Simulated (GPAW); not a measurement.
## LiH: what the settings do to the optical spectrum

Settings are changed, step by step, from a base run on LiH. The cell comes from an older database entry, whose edges can differ from later determinations, mostly by under a per cent.

Method: DFT, LDA, plane-wave PAW (GPAW data sets), scalar-relativistic, RPA, optical limit, in GPAW 26.7.0.

The database entry behind the starting cell differs from later determinations by our own check (the deuteride, about 0.2 % short), so it need not match the best structure at ambient conditions.

## (1) Set-up

Symmetry: Fm-3m, No. 225, cubic system. The conventional cell has a = 4.074 Å, b = 4.074 Å, c = 4.074 Å, α = 90.00°, β = 90.00°, γ = 90.00°. Nearest to Li lie 6 H at 2.04 Å. Nearest to H lie 6 Li at 2.04 Å. Farther neighbours are not listed.

## (2) Ground state

The self-consistent density comes first; it also tells whether there is a gap, which decides the occupations and the need for a Drude term.

This step: DFT, LDA, plane-wave PAW (GPAW data sets), scalar-relativistic, ground state (GPAW 26.7.0).

File gs.py:

```python
from ase import Atoms
from ase.dft.bandgap import bandgap
from gpaw import GPAW, PW, FermiDirac

atoms = Atoms(['Li', 'H'],
              cell=[[0.000000000000, 2.036750000000, 2.036750000000],
                    [2.036750000000, 0.000000000000, 2.036750000000],
                    [2.036750000000, 2.036750000000, 0.000000000000]],
              scaled_positions=[[0.000000000000, 0.000000000000, 0.000000000000],
                                [0.500000000000, 0.500000000000, 0.500000000000]],
              pbc=[True, True, True])
atoms.calc = GPAW(mode=PW(450), xc='LDA', kpts={'size': (9, 9, 9), 'gamma': True},
                  occupations=FermiDirac(0.05), maxiter=150, txt='gs.txt')
print('energy (eV)', atoms.get_potential_energy())
print('Fermi level (eV)', atoms.calc.get_fermi_level())
print('valence electrons', atoms.calc.get_number_of_electrons())
print('gap (eV)', bandgap(atoms.calc, output=None)[0])
print('direct gap (eV)', bandgap(atoms.calc, direct=True, output=None)[0])
atoms.calc.write('gs.gpw')
```

Command:

```console
OMP_NUM_THREADS=1 python gs.py
```

Numbers of over 12 decimals in the logs are rounded to 6 here.

What it wrote:

```text
__  _  _
 | _ |_)|_||  |
 |__||  | ||/\| - 26.7.0

Versions:
  Python: 3.12.14
  ASE:    3.29.0
  Numpy:  2.5.5
  Scipy:  1.18.1
  Libxc:  7.0.0

Input parameters:
  mode=PW(ecut=450.000000),
  kpts=MonkhorstPack(size=(9, 9, 9), gamma=True),
  maxiter=150,
  occupations=Occupations(name='fermi-dirac', width=0.05, fixmagmom=False),
  xc=XC(name='LDA')

Diagonalizing LCAO Hamiltonian
Converting LCAO to pw mode

[...]
|          1 |        15.125 |     0.000 |
|          2 |        16.620 |     0.000 |
|          3 |        16.620 |     0.000 |
|          4 |        16.620 |     0.000 |

Gap: 2.919 eV
Transition (v -> c):
  (s=0, k=29, n=0, [0.44, 0.44, -0.11]) -> (s=0, k=29, n=1, [0.44, 0.44, -0.11])
No difference between direct/indirect transitions

--- standard output ---
energy (eV) -6.419152
Fermi level (eV) 0.539288
valence electrons 2.0
gap (eV) 2.918592
direct gap (eV) 2.918592
[key lines of the parts left out:]
Converged in 7 steps
Free energy:      -6.419152
dipole moment: (-2.348741, -2.348741, -2.348741)  # |e|*Ang
```

The job ended after 2 s (1 thread of Arm Neoverse V2, shared host; peak memory 0.11 GiB).

Read-outs, printed or worked out from the files:

| Property | Result |
| --- | --- |
| energy | -6.419 eV |
| Fermi energy | 0.5393 eV |
| gap on the k-mesh | 2.919 eV |
| direct gap on the mesh | 2.919 eV |
| electrons | 2 |

There is a gap, 2.92 eV on this mesh (points off the mesh can give less), so no carriers' term is needed.

## (3) Bands for the response

The response needs many more empty bands than the density does.

This step: DFT, LDA, plane-wave PAW (GPAW data sets), scalar-relativistic, bands at fixed density (GPAW 26.7.0).

File nscf.py:

```python
from ase.dft.bandgap import bandgap
from gpaw import GPAW, FermiDirac

calc = GPAW('gs.gpw').fixed_density(kpts={'size': (16, 16, 16), 'gamma': True}, nbands=19, convergence={'bands': 13},
                                    occupations=FermiDirac(0.001), txt='nscf.txt')
print('gap (eV)', bandgap(calc, output=None)[0])
print('direct gap (eV)', bandgap(calc, direct=True, output=None)[0])
print('top band over the Fermi level (eV)', min(calc.get_eigenvalues(kpt=k)[12] for k in range(len(calc.get_ibz_k_points()))) - calc.get_fermi_level())
calc.write('full.gpw', mode='all')
```

Command:

```console
OMP_NUM_THREADS=1 python nscf.py
```

What it wrote:

```text
Diagonalizing LCAO Hamiltonian
Converting LCAO to pw mode
convergence criteria:
- Maximum integral of absolute [eigenst]ate change: 4e-08 eV^2 / valence electron
maximum number of iterations: 150

SCF iterations
|iter     |      energy | eigst |  dens |
|iter:   1||             | +3.71 |       |
|iter:   2||             | +1.77 |       |
|iter:   3||             | -1.09 |       |
|iter:   4||             | -3.10 |       |
|iter:   5||             | -5.42 |       |
|iter:   6||             | -6.85 |       |
|iter:   7||             | -7.75c|       |
SCF steps: 7
  __  _  _
 | _ |_)|_||  |
 |__||  | ||/\| - 26.7.0

Versions:
  Python: 3.12.14
  ASE:    3.29.0
  Numpy:  2.5.5
  Scipy:  1.18.1
  Libxc:  7.0.0

Input parameters:
  mode=PW(ecut=450.000000),
  convergence={'bands': 13},
  gpts=array([15, 15, 15]),
  kpts=MonkhorstPack(size=(16, 16, 16), gamma=True),
  maxiter=150,
  nbands=19,
  occupations=Occupations(name='fermi-dirac', width=0.001, fixmagmom=False),
  parallel={},
  xc=XC(name='LDA')

--- standard output ---
gap (eV) 2.626164
direct gap (eV) 2.626164
top band over the Fermi level (eV) 29.304787
```

Wall time 11 s (1 thread); peak memory 0.14 GiB.

This step gave:

* gap on the k-mesh: 2.626 eV
* direct gap on the mesh: 2.626 eV

## (4) Dielectric function, RPA

Transitions between filled and empty bands, summed over the zone, give the optical response, so mesh, band count and broadening shape it.

The induced potential is part of this response.

This step: DFT, LDA, plane-wave PAW (GPAW data sets), scalar-relativistic, RPA, optical limit (GPAW 26.7.0).

File df.py:

```python
from gpaw.response.df import DielectricFunction

df = DielectricFunction('full.gpw', frequencies={'type': 'nonlinear', 'domega0': 0.03, 'omega2': 8},
                        ecut=80,
                        eta=0.15,
                        nbands=13,
                        txt='df.txt')
for direction in ['x']:
    df.get_dielectric_function(xc='RPA', direction=direction, filename=f'df_{direction}.csv')
```

Command:

```console
OMP_NUM_THREADS=1 python df.py
```

What it wrote:

```text
Using integrator: PointIntegrator
NonLinearFrequencyDescriptor(from 0.000 to 52.232 eV, 471 points)
Nonperiodic BCs:  [False False False]
Using integrator: PointIntegrator
NonLinearFrequencyDescriptor(from 0.000 to 52.232 eV, 471 points)
Nonperiodic BCs:  [False False False]

Calculating chi0 body with:
    Ground state adapter containing:
    Number of spins: 1
    Number of kpoints: 4096
    Number of irreducible kpoints: 145
    Number of completely occupied states: 1
    Number of partially occupied states: 1

    Linear response parametrization:
    q_c: [0.0, 0.0, 0.0]
[...]
Calculating chi0 optical extensions with:
    Ground state adapter containing:
    Number of spins: 1
    Number of kpoints: 4096
    Number of irreducible kpoints: 145
    Number of completely occupied states: 1
    Number of partially occupied states: 1

    Linear response parametrization:
    Number of frequency points: 471
    Planewave cutoff: 80.0
    Number of bands: 13
    Number of planewaves: 27
    Broadening (eta): 0.15
Integrating chi0 head and wings.

Symmetries of q_c:
    Direct symmetries (Uq -> q): 48
    Indirect symmetries (TUq -> q): 0
In total 48 allowed symmetries.

145 groups of equivalent kpoints. 96.4599609375% reduction.

Integral kind: spectral function wings
```

It took 2.3 s on 1 thread; peak memory 0.15 GiB.

Numbers from this step:

```
electronic dielectric constant ε∞, mean over x, y and z (by symmetry where fewer were run) : 4.306
main peak of Im epsilon, first axis                                                        : 7.075 eV
centre of weight of the strongest loss peak in the window                                  : 14.98 eV
```

The Im ε, E ∥ x has structure finer than the step of the table below, so its rows give means over 0.5 eV, whole bins alone (the curve runs from 0 to 29.3 eV). Peaks (eV: height): 3.51: 4.78, 4.07: 3.69, 4.52: 4.02, 6.02: 4.99, 7.10: 5.51, 8.45: 3.70.

Values under the direct gap are tails of Lorentzian lines. Im ε, E ∥ x against photon energy; means over each step:

| photon energy (eV) | Im ε, E ∥ x |
| --- | --- |
| 0.5 | 0.0237 |
| 1.0 | 0.0534 |
| 1.5 | 0.102 |
| 2.0 | 0.218 |
| 2.5 | 0.955 |
| 3.0 | 2.61 |
| 3.5 | 3.93 |
| 4.0 | 3.21 |
| 4.5 | 3.55 |
| 5.0 | 3.45 |
| 5.5 | 3.71 |
| 6.0 | 4.28 |
| 6.5 | 4.55 |
| 7.0 | 5.06 |
| 7.5 | 4.45 |
| 8.0 | 2.84 |
| 8.5 | 3.18 |
| 9.0 | 1.84 |
| 9.5 | 1.42 |
| 10.0 | 1.39 |
| 10.5 | 1.10 |
| 11.0 | 0.987 |
| 11.5 | 1.07 |
| 12.0 | 1.02 |
| 12.5 | 0.829 |
| 13.0 | 0.690 |
| 13.5 | 0.680 |
| 14.0 | 0.519 |
| 14.5 | 0.447 |
| 15.0 | 0.382 |
| 15.5 | 0.342 |
| 16.0 | 0.273 |
| 16.5 | 0.240 |
| 17.0 | 0.221 |
| 17.5 | 0.218 |
| 18.0 | 0.170 |
| 18.5 | 0.139 |
| 19.0 | 0.138 |
| 19.5 | 0.107 |
| 20.0 | 0.0938 |
| 20.5 | 0.0832 |
| 21.0 | 0.0777 |
| 21.5 | 0.0750 |
| 22.0 | 0.0802 |
| 22.5 | 0.0733 |
| 23.0 | 0.0585 |
| 23.5 | 0.0459 |
| 24.0 | 0.0588 |
| 24.5 | 0.0663 |
| 25.0 | 0.0538 |
| 25.5 | 0.0482 |
| 26.0 | 0.0575 |
| 26.5 | 0.0682 |
| 27.0 | 0.0596 |
| 27.5 | 0.0605 |
| 28.0 | 0.0569 |
| 28.5 | 0.0523 |
| 29.0 | 0.0450 |

## (5) Local-field cutoff, 20 eV

Local fields come from the short-wavelength part of the response; the cutoff sets how many plane waves describe it.

Edit df.py of step 4 so:

```diff
@@ -3,3 +3,3 @@
 df = DielectricFunction('full.gpw', frequencies={'type': 'nonlinear', 'domega0': 0.03, 'omega2': 8},
-                        ecut=80,
+                        ecut=20,
                         eta=0.15,
```

Command:

```console
OMP_NUM_THREADS=1 python df.py
```

What it wrote:

```text
Using integrator: PointIntegrator
NonLinearFrequencyDescriptor(from 0.000 to 52.232 eV, 471 points)
Nonperiodic BCs:  [False False False]
Using integrator: PointIntegrator
NonLinearFrequencyDescriptor(from 0.000 to 52.232 eV, 471 points)
Nonperiodic BCs:  [False False False]

Calculating chi0 body with:
    Ground state adapter containing:
    Number of spins: 1
    Number of kpoints: 4096
    Number of irreducible kpoints: 145
    Number of completely occupied states: 1
    Number of partially occupied states: 1

    Linear response parametrization:
    q_c: [0.0, 0.0, 0.0]
[...]
Calculating chi0 optical extensions with:
    Ground state adapter containing:
    Number of spins: 1
    Number of kpoints: 4096
    Number of irreducible kpoints: 145
    Number of completely occupied states: 1
    Number of partially occupied states: 1

    Linear response parametrization:
    Number of frequency points: 471
    Planewave cutoff: 20.0
    Number of bands: 13
    Number of planewaves: 1
    Broadening (eta): 0.15
Integrating chi0 head and wings.

Symmetries of q_c:
    Direct symmetries (Uq -> q): 48
    Indirect symmetries (TUq -> q): 0
In total 48 allowed symmetries.

145 groups of equivalent kpoints. 96.4599609375% reduction.

Integral kind: spectral function wings
```

Elapsed: 2.1 s, on 1 thread; peak memory 0.14 GiB.

This step gave:

* electronic dielectric constant ε∞, mean over x, y and z (by symmetry where fewer were run): 4.744
* main peak of Im epsilon, first axis: 7.028 eV
* centre of weight of the strongest loss peak in the window: 14.80 eV

The local-field cutoff is low, so local fields may not be converged.

The Im ε has structure finer than the step of the table below, so its rows give means over 1 eV, whole bins alone (the curve runs from 0 to 29.3 eV). Peaks (eV: height): base run 3.5: 4.78, 4.1: 3.69, 4.5: 4.02, 6.0: 4.99, 7.1: 5.51, 8.5: 3.70; local-field cutoff, 20 eV 3.5: 5.56, 4.1: 4.38, 4.5: 4.92, 6.0: 6.20, 7.0: 6.42, 8.4: 3.75.

The runs together. Im ε against photon energy; means over each step:

| photon energy (eV) | base run | local-field cutoff, 20 eV |
| --- | --- | --- |
| 1 | 0.0556 | 0.0647 |
| 2 | 0.270 | 0.311 |
| 3 | 2.63 | 3.06 |
| 4 | 3.43 | 4.07 |
| 5 | 3.58 | 4.37 |
| 6 | 4.18 | 5.21 |
| 7 | 4.82 | 5.55 |
| 8 | 3.36 | 3.41 |
| 9 | 2.03 | 1.83 |
| 10 | 1.34 | 1.30 |
| 11 | 0.996 | 0.992 |
| 12 | 0.998 | 0.886 |
| 13 | 0.728 | 0.594 |
| 14 | 0.544 | 0.408 |
| 15 | 0.379 | 0.286 |
| 16 | 0.281 | 0.210 |
| 17 | 0.224 | 0.174 |
| 18 | 0.175 | 0.134 |
| 19 | 0.131 | 0.106 |
| 20 | 0.0915 | 0.0759 |
| 21 | 0.0779 | 0.0670 |
| 22 | 0.0788 | 0.0689 |
| 23 | 0.0581 | 0.0507 |
| 24 | 0.0584 | 0.0554 |
| 25 | 0.0545 | 0.0448 |
| 26 | 0.0582 | 0.0519 |
| 27 | 0.0615 | 0.0439 |
| 28 | 0.0571 | 0.0349 |

ε∞ goes from 4.31 to 4.74, the main peak goes from 7.08 to 7.03 eV and the centre of weight of the strongest loss peak goes from 15.0 to 14.8 eV, at about the same cost with the bands' step included (this step alone took 2.1 s, against 2.3 s).

## (6) One more variant

In this try the input is made faulty on purpose, to show what that does.

Edit df.py of step 5 so:

```diff
@@ -3,4 +3,4 @@
 df = DielectricFunction('full.gpw', frequencies={'type': 'nonlinear', 'domega0': 0.03, 'omega2': 8},
-                        ecut=20,
-                        eta=0.15,
+                        ecut=80,
+                        eta=0.005,
                         nbands=13,
```

Command:

```console
OMP_NUM_THREADS=1 python df.py
```

What it wrote:

```text
Using integrator: PointIntegrator
NonLinearFrequencyDescriptor(from 0.000 to 52.232 eV, 471 points)
Nonperiodic BCs:  [False False False]
Using integrator: PointIntegrator
NonLinearFrequencyDescriptor(from 0.000 to 52.232 eV, 471 points)
Nonperiodic BCs:  [False False False]

Calculating chi0 body with:
    Ground state adapter containing:
    Number of spins: 1
    Number of kpoints: 4096
    Number of irreducible kpoints: 145
    Number of completely occupied states: 1
    Number of partially occupied states: 1

    Linear response parametrization:
    q_c: [0.0, 0.0, 0.0]
    Number of frequency points: 471
    Planewave cutoff: 80.0
    Number of bands: 13
    Number of planewaves: 27
    Broadening (eta): 0.005

Integrating chi0 body.

Symmetries of q_c:
    Direct symmetries (Uq -> q): 48
    Indirect symmetries (TUq -> q): 0
In total 48 allowed symmetries.

145 groups of equivalent kpoints. 96.4599609375% reduction.

Integral kind: spectral function

Calculating chi0 optical extensions with:
    Ground state adapter containing:
    Number of spins: 1
    Number of kpoints: 4096
    Number of irreducible kpoints: 145
    Number of completely occupied states: 1
    Number of partially occupied states: 1

    Linear response parametrization:
    Number of frequency points: 471
    Planewave cutoff: 80.0
    Number of bands: 13
    Number of planewaves: 27
    Broadening (eta): 0.005
Integrating chi0 head and wings.

Symmetries of q_c:
    Direct symmetries (Uq -> q): 48
    Indirect symmetries (TUq -> q): 0
In total 48 allowed symmetries.

145 groups of equivalent kpoints. 96.4599609375% reduction.

Integral kind: spectral function wings
```

Elapsed: 2.4 s, on 1 thread; peak memory 0.15 GiB.

The run finished. A setting was moved off its sound value on purpose, so it serves as a test and not as the result.

The fault put into the input: a broadening far under the mesh's level spacing.

The cure is to go back to the base run's input.

ε∞ stays at 4.31 and the centre of weight of the strongest loss peak goes from 15.0 to 14.9 eV, at about the same cost with the bands' step included (this step alone took 2.4 s, against 2.3 s). The lines are 0.005 eV wide here and 0.15 eV there, which moves peaks by itself.

The Im ε has structure finer than the step of the table below, so its rows give means over 1 eV, whole bins alone (the curve runs from 0 to 29.3 eV). Peaks (eV: height): sound run 3.5: 4.78, 4.1: 3.69, 4.5: 4.02, 6.0: 4.99, 7.1: 5.51, 8.5: 3.70; this run 3.6: 16.7, 4.1: 14.5, 4.6: 9.64, 4.9: 8.77, 6.0: 11.7, 7.6: 8.78, 7.7: 9.46.

The runs together. The Im ε by photon energy; means over each step:

| photon energy (eV) | sound run | this run |
| --- | --- | --- |
| 1 | 0.0556 | 0.00186 |
| 2 | 0.270 | 0.0100 |
| 3 | 2.63 | 2.63 |
| 4 | 3.43 | 3.74 |
| 5 | 3.58 | 3.76 |
| 6 | 4.18 | 4.28 |
| 7 | 4.82 | 5.04 |
| 8 | 3.36 | 3.48 |
| 9 | 2.03 | 1.91 |
| 10 | 1.34 | 1.31 |
| 11 | 0.996 | 0.890 |
| 12 | 0.998 | 1.03 |
| 13 | 0.728 | 0.709 |
| 14 | 0.544 | 0.536 |
| 15 | 0.379 | 0.349 |
| 16 | 0.281 | 0.266 |
| 17 | 0.224 | 0.212 |
| 18 | 0.175 | 0.169 |
| 19 | 0.131 | 0.123 |
| 20 | 0.0915 | 0.0772 |
| 21 | 0.0779 | 0.0690 |
| 22 | 0.0788 | 0.0767 |
| 23 | 0.0581 | 0.0512 |
| 24 | 0.0584 | 0.0556 |
| 25 | 0.0545 | 0.0489 |
| 26 | 0.0582 | 0.0563 |
| 27 | 0.0615 | 0.0593 |
| 28 | 0.0571 | 0.0560 |

## (7) Long-range kernel, α = 0.35 with scissors of 0.5 eV

The long-range kernel −α/q² adds an attraction of electron and hole with one typed parameter; it suits continuum excitons, not bound series.

This step: DFT, LDA, plane-wave PAW (GPAW data sets), scalar-relativistic, linear-response TDDFT with the long-range kernel, α = 0.35, optical limit (GPAW 26.7.0).

File df.py:

```python
from gpaw.response.df import DielectricFunction

df = DielectricFunction('full.gpw', frequencies={'type': 'nonlinear', 'domega0': 0.03, 'omega2': 8},
                        ecut=80,
                        eta=0.15,
                        nbands=13,
                        eshift=0.5,
                        txt='df.txt')
for direction in ['x']:
    df.get_dielectric_function(xc='LR0.35', direction=direction, filename=f'df_{direction}.csv')
```

Command:

```console
OMP_NUM_THREADS=1 python df.py
```

What it wrote:

```text
Using integrator: PointIntegrator
NonLinearFrequencyDescriptor(from 0.000 to 52.232 eV, 471 points)
Nonperiodic BCs:  [False False False]
Using integrator: PointIntegrator
NonLinearFrequencyDescriptor(from 0.000 to 52.232 eV, 471 points)
Nonperiodic BCs:  [False False False]

Calculating chi0 body with:
    Ground state adapter containing:
    Number of spins: 1
    Number of kpoints: 4096
    Number of irreducible kpoints: 145
    Number of completely occupied states: 1
    Number of partially occupied states: 1

    Linear response parametrization:
    q_c: [0.0, 0.0, 0.0]
[...]
Calculating chi0 optical extensions with:
    Ground state adapter containing:
    Number of spins: 1
    Number of kpoints: 4096
    Number of irreducible kpoints: 145
    Number of completely occupied states: 1
    Number of partially occupied states: 1

    Linear response parametrization:
    Number of frequency points: 471
    Planewave cutoff: 80.0
    Number of bands: 13
    Number of planewaves: 27
    Broadening (eta): 0.15
Integrating chi0 head and wings.

Symmetries of q_c:
    Direct symmetries (Uq -> q): 48
    Indirect symmetries (TUq -> q): 0
In total 48 allowed symmetries.

145 groups of equivalent kpoints. 96.4599609375% reduction.

Integral kind: spectral function wings
```

Run time: 2.4 s. Hardware: 1 thread; peak memory 0.15 GiB.

Numbers from this step:

```
electronic dielectric constant ε∞, mean over x, y and z (by symmetry where fewer were run) : 4.310
main peak of Im epsilon, first axis                                                        : 4.009 eV
centre of weight of the strongest loss peak in the window                                  : 15.46 eV
```

(Continued in part 2 of 2.)

[Machine, clock and banner lines and Python warnings are left out of the logs.]

[Logs are printed without paths, hosts, clocks, repeated set-up lines and the standing remarks that a program may print on its own settings, such as how far it seeks lower states.]

[Hosts, paths, dates, database ids (printed as entryN), source tags and the programs' standing remarks are cut or masked in the printed files.]
